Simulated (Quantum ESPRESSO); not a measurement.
# Bands by layer and vacuum level of bilayer GeS2, part 5 of 8

Wanted: the bands by layer, the work function or ionisation potential, and valence spectra of bilayer GeS2.

Quantum ESPRESSO 7.5; DFT, PBEsol, plane waves, ultrasoft GBRV pseudopotentials, scalar-relativistic.

So far. Step 2 (The crystal that the slab is cut from): At this level the gap is 1.04 eV on the k-mesh of the self-consistent run, which can miss the band edges.

## Step 6: Projected DOS and spectra (continued)

The intensity has structure finer than the step of the table below, so its rows give means over 1 eV, whole bins alone (the curve runs from -25.4 to 1.47 eV). Peaks (eV: height): S K-beta -1.8: 100.0; S K-beta, E along x -0.6: 106; S K-beta, E along y -1.3: 107; S K-beta, E along z -3.0: 128; S L2,3 -12.4: 100.0.

Shapes are the site's partial DOS without matrix elements, which overweights lines from ligand s bands. Intensity against emission energy less the core level's binding energy, zero at the valence-band maximum; means over each step; 7 of 10 lines; values in % of the unpolarised maximum:

```tsv
emission energy less the core level's binding energy (eV)	S K-beta	S K-beta, E along x	S K-beta, E along y	S K-beta, E along z	S L2,3	Ge K-beta valence	Ge K-beta valence, E along x
-24	0.221	0.215	0.214	0.234	0.176	1.11	1.08
-23	0.190	0.186	0.186	0.198	0.155	1.27	1.24
-22	0.199	0.195	0.195	0.208	0.180	1.49	1.45
-21	0.221	0.216	0.216	0.232	0.225	1.80	1.75
-20	0.253	0.246	0.245	0.268	0.293	2.23	2.16
-19	0.297	0.285	0.285	0.320	0.404	2.86	2.78
-18	0.361	0.341	0.340	0.401	0.600	3.85	3.77
-17	0.467	0.427	0.426	0.548	1.01	5.59	5.52
-16	0.716	0.601	0.598	0.950	2.32	9.04	9.11
-15	1.67	1.19	1.18	2.63	12.7	16.5	16.9
-14	3.15	2.47	2.46	4.51	34.6	29.9	29.2
-13	2.95	2.57	2.52	3.76	62.4	45.6	41.1
-12	2.08	1.82	1.78	2.63	57.6	43.0	37.9
-11	1.84	1.93	1.90	1.69	6.06	24.9	21.9
-10	3.46	4.18	4.09	2.11	2.27	17.5	14.6
-9	9.71	12.5	12.1	4.51	4.73	19.3	14.3
-8	15.8	18.8	18.3	10.2	9.96	24.5	17.9
-7	14.7	13.5	13.1	17.3	9.10	29.3	25.0
-6	18.0	17.0	16.4	20.6	4.62	46.7	43.4
-5	44.0	41.4	44.5	46.1	4.43	79.6	80.0
-4	74.3	61.7	70.0	91.2	8.26	98.0	110
-3	94.6	83.1	77.3	123	6.28	83.3	97.1
-2	96.2	94.1	91.5	103	3.14	48.8	59.4
-1	85.4	101	104	51.5	1.37	25.8	32.2
0	45.1	63.3	57.3	14.6	0.274	14.4	17.5
```

Sums over each group's atoms; left-over states aren't shared out by site. Site centres, by row:

```tsv
group	element	shell	occupied states	centre of occupied part (eV)	centre up to the window's top (eV)
layer 1	S	3s	1.747	-11.42	-10.08
layer 1	S	3p	4.457	-3.048	-1.75
layer 2	Ge	3d	9.996	-25.04	-25.03
layer 2	Ge	4s	1.228	-10.03	-5.551
layer 2	Ge	4p	2.214	-6.607	-1.206
layer 3	S	3s	1.753	-11.43	-10.2
layer 3	S	3p	4.445	-3.199	-1.913
other layers	S	3s	3.501	-11.43	-10.14
other layers	S	3p	8.901	-3.123	-1.831
other layers	Ge	3d	9.996	-25.04	-25.03
other layers	Ge	4s	1.228	-10.03	-5.551
other layers	Ge	4p	2.214	-6.607	-1.206
```

Shapes are the site's partial DOS without matrix elements, which overweights lines from ligand s bands. Emission peaks, by row:

```tsv
line	energy (eV)	height (%)
S K-beta	-8.109	16.59
S K-beta	-2.909	97.35
S K-beta	-1.809	100
S K-beta, E along x	-8.159	20.34
S K-beta, E along x	-2.759	88.06
S K-beta, E along x	-1.759	99.42
S K-beta, E along x	-0.6086	105.8
S K-beta, E along y	-8.159	19.8
S K-beta, E along y	-3.559	80.7
S K-beta, E along y	-1.359	106.6
S K-beta, E along z	-6.609	19.82
S K-beta, E along z	-3.009	128.7
S L2,3	-12.46	100
S L2,3	-8.159	11.33
S L2,3	-7.009	9.882
S L2,3	-3.909	8.949
Ge K-beta valence	-12.56	49.92
Ge K-beta valence	-3.859	100
Ge K-beta valence, E along x	-12.61	44.08
Ge K-beta valence, E along x	-3.759	114.4
Ge K-beta valence, E along y	-12.51	45.17
Ge K-beta valence, E along y	-3.709	118.2
Ge K-beta valence, E along z	-12.56	60.57
Ge K-beta valence, E along z	-7.909	38.23
Ge K-beta valence, E along z	-4.859	80.7
Ge L3-N1	-13.91	74.8
Ge L3-N1	-8.209	100
```

Recipe: projected DOS times atomic cross section and asymmetry factor (linear light, 10° from the polarisation), occupied states only, a Lorentzian width of 0.05 eV growing by 0.03 eV per eV of binding energy, and a resolution of 0.2 eV. Each atom is damped by exp[−depth/(λ cos θ)], θ = 75° from the normal, λ from the universal curve. Curves are cut 10 eV under the photon energy, above any shell that the free atom's threshold puts out of reach, or at the lower edge of the window: 11.2 eV at 21.2 eV, 25.5 eV at 100 eV, 25.5 eV at 1486.7 eV, 25.5 eV at 2984.3 eV and 25.5 eV at 5950 eV. Matrix elements of the solid and inelastic losses aren't modelled, nor non-dipole terms, which matter above 3 keV.

Share of each shell in the spectrum's area (%), by photon energy:

```tsv
shell	21.2 eV	100 eV	1486.7 eV	2984.3 eV	5950 eV
S 3s	0.0	13.5	21.3	36.7	49.9
S 3p	90.2	31.4	10.0	7.9	4.8
Ge 3d	0.0	53.4	59.1	37.0	17.1
Ge 4s	0.0	1.2	5.5	12.4	22.3
Ge 4p	9.8	0.4	4.1	5.9	5.9
```

Cross sections used, in Mb an electron:

```tsv
shell	21.2 eV	100 eV	1486.7 eV	2984.3 eV	5950 eV
S 3s	-	0.12	9.8e-4	2.0e-4	3.4e-5
S 3p	1.1	0.13	2.5e-4	2.7e-5	2.5e-6
Ge 3d	-	0.77	0.0019	1.6e-4	1.0e-5
Ge 4s	0.0022	0.047	7.4e-4	1.9e-4	4.3e-5
Ge 4p	0.73	0.016	3.6e-4	6.3e-5	8.9e-6
```

## Step 7: Bands by layer

The bands are solved at chosen points on the fixed potential, and their plane-wave coefficients give each state's share by layer.

Input file bands.in:

```
&control
  calculation = 'bands'
  prefix = 'pes'
  outdir = './tmp'
  pseudo_dir = './pp'
  verbosity = 'high'
/
&system
  ibrav = 0
  nat = 6
  ntyp = 2
  ecutwfc = 40.0
  ecutrho = 200.0
  occupations = 'smearing'
  nbnd = 35
  smearing = 'fd'
  degauss = 0.00147
/
&electrons
  conv_thr = 6e-09
  mixing_beta = 0.3
  electron_maxstep = 120
  mixing_mode = 'local-TF'
  diago_full_acc = .true.
/
ATOMIC_SPECIES
S 32.0600 s_pbesol_v1.4.uspp.F.UPF
Ge 72.6300 ge_pbesol_v1.4.uspp.F.UPF
CELL_PARAMETERS angstrom
 3.487349770 0.000000000 0.000000000
 0.000000000 3.487349770 0.000000000
 0.000000000 0.000000000 23.500186470
ATOMIC_POSITIONS crystal
S 0.500000000 0.000000000 0.669466360
Ge 0.500000000 0.500000000 0.609509020
S 0.000000000 0.500000000 0.549498480
S 0.500000000 0.000000000 0.450501520
Ge 0.000000000 0.000000000 0.390490980
S 0.000000000 0.500000000 0.330533640
K_POINTS crystal
48
 0.50000000 0.50000000 0.00000000 1
 0.47500000 0.47500000 0.00000000 1
 0.45000000 0.45000000 0.00000000 1
 0.42500000 0.42500000 0.00000000 1
 0.40000000 0.40000000 0.00000000 1
 0.37500000 0.37500000 0.00000000 1
 ! [... 40 more points ...]
 0.50000000 0.42857143 0.00000000 1
 0.50000000 0.46428571 0.00000000 1
```

Run with:

```console
$ OMP_NUM_THREADS=1 mpirun -n 8 pw.x -nk 8 -in bands.in > bands.out
```

The log of the run:

```text
[banner, memory and clock lines left out]
Program PWSCF v.7.5 starts

          URL

     Atomic positions and unit cell read from directory:
     ./tmp/pes.save/

     Message from routine setup:
     using ibrav=0 with symmetry is DISCOURAGED, use correct ibrav instead

     G-vector sticks info

     bravais-lattice index     =            0
     lattice parameter (alat)  =       6.5901  a.u.
     unit-cell volume          =    1928.6744 (a.u.)^3
     number of atoms/cell      =            6
     number of atomic types    =            2
     number of electrons       =        52.00
     number of Kohn-Sham states=           35
     kinetic-energy cutoff     =      40.0000  Ry
     charge density cutoff     =     200.0000  Ry
     Exchange-correlation= SLA  PW   PSX  PSC
                           (   1   4  10   8   0   0   0)

     celldm(1)=   6.590136  celldm(2)=   0.000000  celldm(3)=   0.000000
     celldm(4)=   0.000000  celldm(5)=   0.000000  celldm(6)=   0.000000

     crystal axes: (cart. coord. in units of alat)
               a(1) = (   1.000000   0.000000   0.000000 )
               a(2) = (   0.000000   1.000000   0.000000 )
               a(3) = (   0.000000   0.000000   6.738695 )

     reciprocal axes: (cart. coord. in units 2 pi/alat)
               b(1) = (  1.000000  0.000000  0.000000 )
               b(2) = (  0.000000  1.000000  0.000000 )
               b(3) = (  0.000000  0.000000  0.148397 )

     PseudoPot. # 1 for S  read from file:
     ./pp/s_pbesol_v1.4.uspp.F.UPF
     Pseudo is Ultrasoft + core correction, Zval =  6.0
     Generated by new atomic code, or converted to UPF format
     Using radial grid of  907 points,  6 beta functions with:
                l(1) =   0
                l(2) =   0
                l(3) =   1
                l(4) =   1
                l(5) =   2
                l(6) =   2
     Q(r) pseudized with  8 coefficients,  rinner =    1.300   1.300   1.300
                                                       1.300   1.300

     PseudoPot. # 2 for Ge read from file:
     ./pp/ge_pbesol_v1.4.uspp.F.UPF
     Pseudo is Ultrasoft + core correction, Zval = 14.0
     Generated by new atomic code, or converted to UPF format
     Using radial grid of  873 points,  6 beta functions with:
                l(1) =   0
                l(2) =   0
                l(3) =   1
                l(4) =   1
                l(5) =   2
                l(6) =   2
     Q(r) pseudized with  8 coefficients,  rinner =    1.400   1.400   1.400
                                                       1.400   1.400

     atomic species   valence    mass     pseudopotential
     S                 6.00    32.06000     S ( 1.00)
     Ge               14.00    72.63000     Ge( 1.00)

      8 Sym. Ops., with inversion, found ( 4 have fractional translation)

                                    s                        frac. trans.

      isym =  1     identity

 cryst.   s( 1) = (     1          0          0      )
                  (     0          1          0      )
                  (     0          0          1      )

 cart.    s( 1) = (  1.0000000  0.0000000  0.0000000 )
                  (  0.0000000  1.0000000  0.0000000 )
                  (  0.0000000  0.0000000  1.0000000 )

      isym =  2     180 deg rotation - cart. axis [0,0,1]

 cryst.   s( 2) = (    -1          0          0      )
                  (     0         -1          0      )
                  (     0          0          1      )

 cart.    s( 2) = ( -1.0000000  0.0000000  0.0000000 )
                  (  0.0000000 -1.0000000  0.0000000 )
                  (  0.0000000  0.0000000  1.0000000 )

      isym =  3     180 deg rotation - cart. axis [0,1,0]

 cryst.   s( 3) = (    -1          0          0      )    f =(  0.5000000 )
                  (     0          1          0      )       ( -0.5000000 )
                  (     0          0         -1      )       ( -0.0000000 )

 cart.    s( 3) = ( -1.0000000  0.0000000  0.0000000 )    f =(  0.5000000 )
                  (  0.0000000  1.0000000  0.0000000 )       ( -0.5000000 )
                  (  0.0000000  0.0000000 -1.0000000 )       ( -0.0000000 )

      isym =  4     180 deg rotation - cart. axis [1,0,0]

 cryst.   s( 4) = (     1          0          0      )    f =(  0.5000000 )
                  (     0         -1          0      )       (  0.5000000 )
                  (     0          0         -1      )       ( -0.0000000 )

 cart.    s( 4) = (  1.0000000  0.0000000  0.0000000 )    f =(  0.5000000 )
                  (  0.0000000 -1.0000000  0.0000000 )       (  0.5000000 )
                  (  0.0000000  0.0000000 -1.0000000 )       ( -0.0000000 )

      isym =  5     inversion

 cryst.   s( 5) = (    -1          0          0      )    f =(  0.5000000 )
                  (     0         -1          0      )       (  0.5000000 )
                  (     0          0         -1      )       ( -0.0000000 )

 cart.    s( 5) = ( -1.0000000  0.0000000  0.0000000 )    f =(  0.5000000 )
                  (  0.0000000 -1.0000000  0.0000000 )       (  0.5000000 )
                  (  0.0000000  0.0000000 -1.0000000 )       ( -0.0000000 )

      isym =  6     inv. 180 deg rotation - cart. axis [0,0,1]

 cryst.   s( 6) = (     1          0          0      )    f =(  0.5000000 )
                  (     0          1          0      )       ( -0.5000000 )
                  (     0          0         -1      )       ( -0.0000000 )

 cart.    s( 6) = (  1.0000000  0.0000000  0.0000000 )    f =(  0.5000000 )
                  (  0.0000000  1.0000000  0.0000000 )       ( -0.5000000 )
                  (  0.0000000  0.0000000 -1.0000000 )       ( -0.0000000 )

      isym =  7     inv. 180 deg rotation - cart. axis [0,1,0]

 cryst.   s( 7) = (     1          0          0      )
                  (     0         -1          0      )
                  (     0          0          1      )

 cart.    s( 7) = (  1.0000000  0.0000000  0.0000000 )
                  (  0.0000000 -1.0000000  0.0000000 )
                  (  0.0000000  0.0000000  1.0000000 )

      isym =  8     inv. 180 deg rotation - cart. axis [1,0,0]

 cryst.   s( 8) = (    -1          0          0      )
                  (     0          1          0      )
                  (     0          0          1      )

 cart.    s( 8) = ( -1.0000000  0.0000000  0.0000000 )
                  (  0.0000000  1.0000000  0.0000000 )
                  (  0.0000000  0.0000000  1.0000000 )

   Cartesian axes

     site n.     atom                  positions (alat units)
         1        S      tau(   1) = (   0.5000000   0.0000000   4.5113296  )
         2        Ge     tau(   2) = (   0.5000000   0.5000000   4.1072954  )
[...]
k(    3) = (   0.4500000   0.4500000   0.0000000), wk =   0.0416667
        k(    4) = (   0.4250000   0.4250000   0.0000000), wk =   0.0416667
        k(    5) = (   0.4000000   0.4000000   0.0000000), wk =   0.0416667
        k(    6) = (   0.3750000   0.3750000   0.0000000), wk =   0.0416667
        k(    7) = (   0.3500000   0.3500000   0.0000000), wk =   0.0416667
        k(    8) = (   0.3250000   0.3250000   0.0000000), wk =   0.0416667
        k(    9) = (   0.3000000   0.3000000   0.0000000), wk =   0.0416667
        k(   10) = (   0.2750000   0.2750000   0.0000000), wk =   0.0416667
        k(   11) = (   0.2500000   0.2500000   0.0000000), wk =   0.0416667
        k(   12) = (   0.2250000   0.2250000   0.0000000), wk =   0.0416667
        k(   13) = (   0.2000000   0.2000000   0.0000000), wk =   0.0416667
        k(   14) = (   0.1750000   0.1750000   0.0000000), wk =   0.0416667
        k(   15) = (   0.1500000   0.1500000   0.0000000), wk =   0.0416667
        k(   16) = (   0.1250000   0.1250000   0.0000000), wk =   0.0416667
[...]
cryst. coord.
[...]
k(   41) = (   0.5000000   0.2142857   0.0000000), wk =   0.0416667
        k(   42) = (   0.5000000   0.2500000   0.0000000), wk =   0.0416667
        k(   43) = (   0.5000000   0.2857143   0.0000000), wk =   0.0416667
        k(   44) = (   0.5000000   0.3214286   0.0000000), wk =   0.0416667
        k(   45) = (   0.5000000   0.3571429   0.0000000), wk =   0.0416667
        k(   46) = (   0.5000000   0.3928571   0.0000000), wk =   0.0416667
        k(   47) = (   0.5000000   0.4285714   0.0000000), wk =   0.0416667
        k(   48) = (   0.5000000   0.4642857   0.0000000), wk =   0.0416667

     Dense  grid:    91975 G-vectors     FFT dimensions: (  30,  30, 200)

     Smooth grid:    66019 G-vectors     FFT dimensions: (  30,  30, 180)

     Dynamical RAM for                 wfc:       4.40 MB

     Dynamical RAM for     wfc (w. buffer):       4.40 MB

     Dynamical RAM for           str. fact:       2.81 MB

     Dynamical RAM for           local pot:       0.00 MB

     Dynamical RAM for          nlocal pot:      13.58 MB

     Dynamical RAM for                qrad:       2.27 MB

     Dynamical RAM for          rho,v,vnew:       8.33 MB

     Dynamical RAM for           G-vectors:       5.77 MB

     Dynamical RAM for          h,s,v(r/c):       0.22 MB

     Dynamical RAM for          <psi|beta>:       0.06 MB

     Dynamical RAM for                 psi:       8.80 MB

     Dynamical RAM for                hpsi:       8.80 MB

     Dynamical RAM for                spsi:       8.80 MB

     Dynamical RAM for      wfcinit/wfcrot:       8.83 MB

     Dynamical RAM for           addusdens:      34.56 MB

     The potential is recalculated from file :
     ./tmp/pes.save/charge-density

     negative rho (up, down):  5.691E-05 0.000E+00
     Starting wfcs are   34 randomized atomic wfcs +    1 random wfcs

     Band Structure Calculation
     Davidson diagonalization with overlap

     Computing kpt #:     1  of     6 on this pool

     Computing kpt #:     2  of     6 on this pool

     Computing kpt #:     3  of     6 on this pool

     Computing kpt #:     4  of     6 on this pool

     Computing kpt #:     5  of     6 on this pool

     Computing kpt #:     6  of     6 on this pool

     ethr =  1.15E-11,  avg # of iterations = 70.5

     End of band structure calculation

          k = 0.5000 0.5000 0.0000 (  8236 PWs)   bands (ev):

   -25.5334 -25.5334 -25.5332 -25.5332 -25.4785 -25.4785 -25.4734 -25.4734
   -25.4615 -25.4615 -12.5883 -12.5883 -12.5125 -12.5125  -9.9624  -9.9624
    -5.8008  -5.8008  -3.9594  -3.9594  -3.6408  -3.6408  -3.4686  -3.4686
    -2.3207  -2.3207   1.5199   1.5199   2.2039   2.2039   3.2407   3.2407
     5.8747   5.8747   7.4954

          k = 0.4750 0.4750 0.0000 (  8230 PWs)   bands (ev):

   -25.5333 -25.5332 -25.5332 -25.5331 -25.4786 -25.4786 -25.4737 -25.4737
   -25.4614 -25.4614 -12.6186 -12.6037 -12.5326 -12.5253  -9.9247  -9.9196
    -5.8045  -5.7974  -3.9977  -3.9578  -3.6705  -3.6445  -3.4390  -3.4075
    -2.3121  -2.2943   1.5085   1.5248   2.2387   2.2458   3.2446   3.2621
     5.8740   5.9038   7.4176

          k = 0.4500 0.4500 0.0000 (  8246 PWs)   bands (ev):

   -25.5331 -25.5330 -25.5329 -25.5328 -25.4788 -25.4788 -25.4746 -25.4746
   -25.4611 -25.4611 -12.7189 -12.6794 -12.5575 -12.5468  -9.8175  -9.7987
    -5.8142  -5.7869  -4.0809  -3.9562  -3.7293  -3.6427  -3.3746  -3.2684
    -2.2875  -2.2200   1.4832   1.5469   2.3349   2.3634   3.2561   3.3243
     5.8740   5.9901   7.2555

          k = 0.4250 0.4250 0.0000 (  8248 PWs)   bands (ev):

   -25.5327 -25.5326 -25.5323 -25.5322 -25.4792 -25.4792 -25.4761 -25.4761
   -25.4606 -25.4606 -12.8770 -12.8185 -12.5714 -12.5701  -9.6546  -9.6174
    -5.8259  -5.7688  -4.1702  -3.9713  -3.7759  -3.6293  -3.2938  -3.0954
    -2.2501  -2.1095   1.4610   1.6012   2.4759   2.5419   3.2738   3.4222
     5.8809   6.1308   7.0903

          k = 0.4000 0.4000 0.0000 (  8246 PWs)   bands (ev):

[...]
5.9022   6.3183   6.9587

          k = 0.3750 0.3750 0.0000 (  8210 PWs)   bands (ev):

[...]
5.9454   6.5289   6.8877

          k = 0.3500 0.3500 0.0000 (  8224 PWs)   bands (ev):

[...]
6.0175   6.6671   6.9545

          k = 0.3250 0.3250 0.0000 (  8228 PWs)   bands (ev):

[...]
6.1256   6.6801   6.8964

          k = 0.3000 0.3000 0.0000 (  8225 PWs)   bands (ev):

[...]
6.2730   6.6317   6.6569

          k = 0.2750 0.2750 0.0000 (  8237 PWs)   bands (ev):

[...]
6.1522   6.2292   6.4434

          k = 0.2500 0.2500 0.0000 (  8235 PWs)   bands (ev):

[...]
5.6233   5.6338   6.3320

          k = 0.2250 0.2250 0.0000 (  8259 PWs)   bands (ev):

[...]
5.0478   5.2100   6.1046

          k = 0.2000 0.2000 0.0000 (  8265 PWs)   bands (ev):

[...]
4.5227   5.0223   5.8808

          k = 0.1750 0.1750 0.0000 (  8255 PWs)   bands (ev):

[...]
4.5960   4.9340   5.6744

          k = 0.1500 0.1500 0.0000 (  8265 PWs)   bands (ev):

[...]
4.8467   4.8507   5.4957

          k = 0.1250 0.1250 0.0000 (  8281 PWs)   bands (ev):

[...]
4.7742   5.0756   5.3591

[...]
k = 0.5000 0.2143 0.0000 (  8218 PWs)   bands (ev):

[...]
5.8280   5.8280   6.1287

          k = 0.5000 0.2500 0.0000 (  8218 PWs)   bands (ev):

[...]
6.0444   6.0444   6.4378

          k = 0.5000 0.2857 0.0000 (  8206 PWs)   bands (ev):

[...]
6.0620   6.0620   6.8929

          k = 0.5000 0.3214 0.0000 (  8216 PWs)   bands (ev):

[...]
6.0819   6.0819   7.0583

          k = 0.5000 0.3571 0.0000 (  8206 PWs)   bands (ev):

[...]
6.0755   6.0755   7.0792

          k = 0.5000 0.3929 0.0000 (  8222 PWs)   bands (ev):

[...]
6.0262   6.0262   7.1415

          k = 0.5000 0.4286 0.0000 (  8254 PWs)   bands (ev):

   -25.5334 -25.5334 -25.5325 -25.5325 -25.4788 -25.4788 -25.4746 -25.4746
   -25.4611 -25.4611 -12.6481 -12.6481 -12.6064 -12.6064  -9.8078  -9.8078
    -5.7946  -5.7946  -4.0315  -4.0315  -3.6532  -3.6532  -3.3394  -3.3394
    -2.2629  -2.2629   1.5114   1.5114   2.3862   2.3862   3.2641   3.2641
     5.9550   5.9550   7.2696

          k = 0.5000 0.4643 0.0000 (  8232 PWs)   bands (ev):

   -25.5333 -25.5333 -25.5331 -25.5331 -25.4786 -25.4786 -25.4737 -25.4737
   -25.4614 -25.4614 -12.5951 -12.5951 -12.5463 -12.5463  -9.9213  -9.9213
    -5.8001  -5.8001  -3.9771  -3.9771  -3.6486  -3.6486  -3.4321  -3.4321
    -2.3053  -2.3053   1.5144   1.5144   2.2535   2.2535   3.2459   3.2459
     5.8967   5.8967   7.4190

     XML data file, pseudopotentials, collected wavefunctions

                                        0.00s GPU  (     429 calls)
```

The job ended after 73 s (8 MPI ranks of Arm Neoverse N1, shared host).

(Continued in part 6 of 8.)

[Logs are printed without paths, hosts, clocks, repeated set-up lines and the standing remarks that a program may print on its own settings, such as how far it seeks lower states.]

[Hosts, paths, dates, database ids (printed as entryN), source tags and the programs' standing remarks are cut or masked in the printed files.]

[Maps of the electrostatic potential energy from the unnamed code leave out the sawtooth potential of an applied field or a dipole correction, so their vacuum need not be flat; work functions include it.]
